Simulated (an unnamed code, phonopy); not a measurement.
## Ta: B_T against temperature, fitted and tested on a withheld row

System: Ta, 1 Ta in the cell, space group Im-3m. Cell as run: a = 2.818, b = 2.818, c = 2.818 Å, angles 109.5, 109.5, 109.5°, 1 atoms. From the study “Ta (Im-3m): phonons against volume”.

Method: DFT LDA, scalar-relativistic, plane waves, PAW; PAW set soft_1 (unnamed code). Settings shared by all rows: cutoff 420 eV.

Phonopy-qha, vinet fit of F(V) at each temperature; no electronic free energy.

Computed values, one withheld:

| temperature (K) | B_T (GPa) |
| --- | --- |
| 100 | 215.73 |
| 150 | 214.67 |
| 200 | 213.59 |
| 250 | 212.49 |
| 300 | ? |
| 350 | 210.26 |
| 400 | 209.13 |
| 450 | 208.00 |
| 500 | 206.85 |
| 550 | 205.70 |
| 600 | 204.54 |
| 650 | 203.37 |
| 700 | 202.20 |
| 750 | 201.01 |
| 800 | 199.82 |
| 850 | 198.62 |
| 900 | 197.42 |
| 950 | 196.20 |
| 1000 | 194.98 |
| 1050 | 193.75 |
| 1100 | 192.51 |
| 1150 | 191.26 |
| 1200 | 190.01 |
| 1250 | 188.75 |

Q: Choose a law, fit it, and give the withheld B_T (temperature = 300 K).

**Law.** Once most modes are excited, both the growth of the volume and the vibrations' own part of the curvature go almost in proportion to T, so B_T is close to a straight line. Only rows from 300 K up are used. In symbols, B_T = c0 + c1 τ, τ = T/100 K, with B_T in GPa.

**Fit.** Least squares on 19 rows: the means are 8 for τ and 199.704 for the value; the sums about the means are Sxx = 142.5 and Sxy = -340.61. So c1 = Sxy/Sxx = -2.3902 and c0 = 199.704 − c1 × 8 = 218.826.

| temperature (K) | τ | computed | fit | computed − fit |
| --- | --- | --- | --- | --- |
| 350 | 3.5 | 210.26 | 210.460 | -0.200 |
| 400 | 4 | 209.13 | 209.265 | -0.135 |
| 450 | 4.5 | 208.00 | 208.070 | -0.070 |
| 500 | 5 | 206.85 | 206.875 | -0.025 |
| 550 | 5.5 | 205.70 | 205.680 | 0.020 |
| 600 | 6 | 204.54 | 204.485 | 0.055 |
| 650 | 6.5 | 203.37 | 203.290 | 0.080 |
| 700 | 7 | 202.20 | 202.095 | 0.105 |
| 750 | 7.5 | 201.01 | 200.899 | 0.111 |
| 800 | 8 | 199.82 | 199.704 | 0.116 |
| 850 | 8.5 | 198.62 | 198.509 | 0.111 |
| 900 | 9 | 197.42 | 197.314 | 0.106 |
| 950 | 9.5 | 196.20 | 196.119 | 0.081 |
| 1000 | 10 | 194.98 | 194.924 | 0.056 |
| 1050 | 10.5 | 193.75 | 193.729 | 0.021 |
| 1100 | 11 | 192.51 | 192.534 | -0.024 |
| 1150 | 11.5 | 191.26 | 191.339 | -0.079 |
| 1200 | 12 | 190.01 | 190.144 | -0.134 |
| 1250 | 12.5 | 188.75 | 188.948 | -0.198 |

The modulus falls by 2.39 GPa for each 100 K, 1.1 % of its value at 300 K.

**Prediction.** At temperature = 300 K, τ = 3, so the law predicts 211.655 GPa. The computed value is 211.38 GPa, 0.275 below the prediction (0.1 % of it). The row lies beyond the fitted rows, so this is an extrapolation. The miss is 2.6 times the rms residual of the fit, 0.105.

Wall times in the study that this comes from, which may hold more runs than are used here (unnamed code, LDA, Ta, 1 atom, cutoff 420 eV), all on 8 threads of Arm Neoverse V2, shared host:

| run | k-mesh | q-mesh | runs | wall time |
| --- | --- | --- | --- | --- |
| SCF | 8×8×8 | – | 1 | 0.73 s |
| cell relaxation | 8×8×8 | – | 1 | 0.69 s |
| cell relaxation | 18×18×18 | – | 1 | 1.4 s |
| cell relaxation | 20×20×20 | – | 1 | 1.6 s |
| DFPT phonons | 20×20×20 | 4×4×4 | 6 | 57 to 60 s each |
| SCF | 20×20×20 | – | 5 | 0.51 to 1.2 s each |

[Hosts, paths, dates, database ids (printed as entryN), source tags and the programs' standing remarks are cut or masked in the printed files.]

[A step with changed settings may run another functional than the one named; its input shows which.]

[Pressures of single members of a volume series are the stress at the run's cutoff; with an incomplete basis they can lie off −dE/dV of the same runs, and they are not shown converged.]
